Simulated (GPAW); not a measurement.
# EuZn2As2: parallel, opposed and spinless runs

Wanted: the moments of EuZn2As2 and the energy of each order that was tried.

Method: PBE with U = 6 eV on Eu f; plane waves with GPAW's PAW setups, scalar-relativistic, in GPAW 26.7.0.

**What experiment says.**

For EuZn2As2, trigonal (single crystal from Sn flux, 2 K), “Canted antiferromagnetic order in EuZn2As2 single crystals” (2022, pmc:9427830) gives, by VSM magnetization: moment (saturation moment per Eu) 7 μB [field-saturated moment, given as a rounded value matching the Eu2+ expectation].

Most raw output is cut from this account.

### Step 1. The starting structure

The structure is trigonal, space group P-3m1 (No. 164). The conventional cell has a = 4.207 Å, b = 4.207 Å, c = 7.088 Å, α = 90.00°, β = 90.00°, γ = 120.00°. Eu has 6 As at 3.08 Å nearest. Zn has 4 As at 2.53 to 2.59 Å nearest. Nearest to As lie 4 Zn at 2.53 to 2.59 Å and 3 Eu at 3.08 Å. Farther neighbours are not listed.

The cell comes from a database of computed structures and need not be the stable phase.

### Step 2. Start 1: ferro +

The parallel start comes first: it fits the smallest cell, keeps the most symmetry and shows whether parallel moments form. A Hubbard term is added for the open shell, at a value in common use.

order1.py reads:

```python
import json
import numpy as np
from ase import Atoms
from ase.parallel import paropen, parprint
from gpaw import GPAW

atoms = Atoms(['Eu', 'Zn', 'Zn', 'As', 'As'],
    cell=[[4.20700707, 0.0, 0.0],
         [-2.10350354, 3.643375, 0.0],
         [0.0, 0.0, 7.08759745]],
    scaled_positions=[[0.0, 0.0, 0.0],
         [0.66666667, 0.33333333, 0.36750673],
         [0.33333333, 0.66666667, 0.63249327],
         [0.66666667, 0.33333333, 0.73305313],
         [0.33333333, 0.66666667, 0.26694687]],
    pbc=True,
    magmoms=[7.0, 0.0, 0.0, 0.0, 0.0])
atoms.calc = GPAW(mode={'name': 'pw', 'ecut': 700},
    xc='PBE',
    kpts={'size': (8, 8, 8), 'gamma': True},
    occupations={'name': 'fermi-dirac', 'width': 0.05},
    convergence={'density': 1e-05, 'energy': 1e-05},
    maxiter=200,
    setups={'Eu': ':f,6.0'},
    symmetry={'tolerance': 1e-4},
    txt='order1.txt')
e = atoms.get_potential_energy(force_consistent=True)
res = {'free_energy': e, 'energy_sigma0': atoms.get_potential_energy(), 'fermi_energy': atoms.calc.get_fermi_level()}
res['moments'] = atoms.get_magnetic_moments().tolist()
res['total'] = atoms.get_magnetic_moment()
parprint('site moments (muB):', np.round(res['moments'], 3))
parprint(f"total moment: {res['total']:.3f} muB")
parprint(f'free energy: {e:.6f} eV')
atoms.calc.write('order1.gpw')
with paropen('results.json', 'w') as f:
    json.dump(res, f)
```

Run with:

```bash
$ OMP_NUM_THREADS=1 mpirun -n 4 gpaw python order1.py > order1.log
```

It took 56 s on 4 MPI ranks of AMD EPYC 9R45 (Zen 5), shared host; peak memory 1.5 GiB.

Spin moment in the augmentation sphere by atom:

```tsv
atom	spin moment in the augmentation sphere (μB)
Eu1	6.78
Zn2	-0.01
Zn3	-0.01
As4	-0.02
As5	-0.02
```

This step gave:

- magnetization: 6.996 μB
- final state: ferromagnetic

After 12 cycles the largest moment stands at 6.78 μB.

### Step 3. Start 2: antiferro q=(0,1/2,0) +-

An opposed order shows whether the pairs that it reverses prefer unlike signs.

The cell is doubled to 10 atoms to hold this order. Its mesh is chosen so that both cells sample the same points.

order2.py reads:

```python
import json
import numpy as np
from ase import Atoms
from ase.parallel import paropen, parprint
from gpaw import GPAW

atoms = Atoms(['Eu', 'Eu', 'Zn', 'Zn', 'Zn', 'Zn', 'As', 'As', 'As', 'As'],
    cell=[[4.20700707, 0.0, 0.0],
         [-4.20700707, 7.28674999, 0.0],
         [0.0, 0.0, 7.08759745]],
    scaled_positions=[[0.0, 0.0, 0.0],
         [0.0, 0.5, 0.0],
         [0.66666667, 0.16666666, 0.36750673],
         [0.66666667, 0.66666667, 0.36750673],
         [0.33333333, 0.33333334, 0.63249327],
         [0.33333333, 0.83333334, 0.63249327],
         [0.66666667, 0.16666666, 0.73305313],
         [0.66666667, 0.66666667, 0.73305313],
         [0.33333333, 0.33333334, 0.26694687],
         [0.33333333, 0.83333334, 0.26694687]],
    pbc=True,
    magmoms=[7.0, -7.0, 0.0, 0.0, 0.0, 0.0, 0.0, 0.0, 0.0, 0.0])
atoms.calc = GPAW(mode={'name': 'pw', 'ecut': 700},
    xc='PBE',
    kpts={'size': (8, 4, 8), 'gamma': True},
    occupations={'name': 'fermi-dirac', 'width': 0.05},
    convergence={'density': 1e-05, 'energy': 1e-05},
    maxiter=200,
    setups={'Eu': ':f,6.0'},
    symmetry={'tolerance': 1e-4},
    txt='order2.txt')
e = atoms.get_potential_energy(force_consistent=True)
res = {'free_energy': e, 'energy_sigma0': atoms.get_potential_energy(), 'fermi_energy': atoms.calc.get_fermi_level()}
res['moments'] = atoms.get_magnetic_moments().tolist()
res['total'] = atoms.get_magnetic_moment()
parprint('site moments (muB):', np.round(res['moments'], 3))
parprint(f"total moment: {res['total']:.3f} muB")
parprint(f'free energy: {e:.6f} eV')
atoms.calc.write('order2.gpw')
with paropen('results.json', 'w') as f:
    json.dump(res, f)
```

Run with:

```bash
$ OMP_NUM_THREADS=1 mpirun -n 4 gpaw python order2.py > order2.log
```

Run time: 8.6 min. Hardware: 4 MPI ranks; peak memory 4.5 GiB; 34 min of CPU time.

Spin moment in the augmentation sphere by atom:

```tsv
atom	spin moment in the augmentation sphere (μB)
Eu1	6.78
Eu2	-6.78
Zn3	0.00
Zn4	0.00
Zn5	0.00
Zn6	0.00
As7	0.00
As8	0.00
As9	0.00
As10	0.00
```

This step gave:

| Quantity | Value |
| --- | --- |
| magnetization | 0 μB |
| final state | antiferromagnetic |

It lies 2.76 meV a seeded atom over the first start, and its largest moment is 6.78 μB against 6.78 μB.

### Step 4. Order 3, typed as no spin polarisation

This run holds no moments, which gives a state to set the others against.

nospin.py reads:

```python
import json
import numpy as np
from ase import Atoms
from ase.parallel import paropen, parprint
from gpaw import GPAW

atoms = Atoms(['Eu', 'Zn', 'Zn', 'As', 'As'],
    cell=[[4.20700707, 0.0, 0.0],
         [-2.10350354, 3.643375, 0.0],
         [0.0, 0.0, 7.08759745]],
    scaled_positions=[[0.0, 0.0, 0.0],
         [0.66666667, 0.33333333, 0.36750673],
         [0.33333333, 0.66666667, 0.63249327],
         [0.66666667, 0.33333333, 0.73305313],
         [0.33333333, 0.66666667, 0.26694687]],
    pbc=True)
atoms.calc = GPAW(mode={'name': 'pw', 'ecut': 700},
    xc='PBE',
    kpts={'size': (8, 8, 8), 'gamma': True},
    occupations={'name': 'fermi-dirac', 'width': 0.05},
    convergence={'density': 1e-05, 'energy': 1e-05},
    maxiter=200,
    setups={'Eu': ':f,6.0'},
    symmetry={'tolerance': 1e-4},
    txt='nospin.txt')
e = atoms.get_potential_energy(force_consistent=True)
res = {'free_energy': e, 'energy_sigma0': atoms.get_potential_energy(), 'fermi_energy': atoms.calc.get_fermi_level()}
parprint(f'free energy: {e:.6f} eV')
atoms.calc.write('nospin.gpw')
with paropen('results.json', 'w') as f:
    json.dump(res, f)
```

Run with:

```bash
$ OMP_NUM_THREADS=1 mpirun -n 4 gpaw python nospin.py > nospin.log
```

It took 6.8 min on 4 MPI ranks; peak memory 1.2 GiB.

A smaller mixing step or another start is the usual next try.

### Step 5. The states side by side

These are free energies at a smearing of 0.05 eV, so its entropy term is in the differences. They are divided by the number of seeded atoms, so that cells of unlike size compare. Wavevectors q in the names are fractions of the reciprocal vectors of the first run's cell.

Orders:

```tsv
start	final state	typed order kept	energy over the lowest (meV a seeded atom)	largest site moment (μB)	net moment (μB a primitive cell)	mesh matched	CPU time (s)
ferro +	ferromagnetic	yes	0	6.784	6.995	yes	221
antiferro q=(0,1/2,0) +-	antiferromagnetic	yes	2.763	6.785	0	yes	2052
```

### Step 6. Results

| Item | Value |
| --- | --- |
| lowest state found | ferromagnetic (typed ferro +) |
| largest site moment | 6.78 μB |
| next state | antiferromagnetic, 2.76 meV a seeded atom higher |

The lowest state found is ferromagnetic, reached from the start ferro +, with moments up to 6.78 μB. The two lowest states lie so close that the mesh, the functional or spin–orbit coupling could swap them. 1 start gave no converged result and is missing from the ranking; where cut off, the energy had nearly settled, +10917.4 meV a seeded atom from the lowest. This is the lowest of 2 finished starts, no proof of the ground state. A measured saturation moment is set beside the cell's net spin moment, without the orbital part, divided by the number of magnetic atoms. The f shell is half filled, so the spin-only picture is fair.

Computed beside measured:

```
        quantity  measured  PBE with U = 6 eV on Eu f
moment (Eu) (μB)         7              7.00 (-0.1 %)
```

Measured values from pmc:9427830 (2022).

**Verdict.** The moment is off by -0.1 %. No cell relaxation is part of this session.

[Logs and program files are shortened in this print: banners, set-up blocks, solver, clock and traceback lines can be left out without a mark of their own.]

[Logs are printed without paths, hosts, clocks, repeated set-up lines and the standing remarks that a program may print on its own settings, such as how far it seeks lower states.]

[Hosts, paths, dates, database ids (printed as entryN), source tags and the programs' standing remarks are cut or masked in the printed files.]

[Where a cell is said to come from a database of computed structures, the database is the Materials Project.]
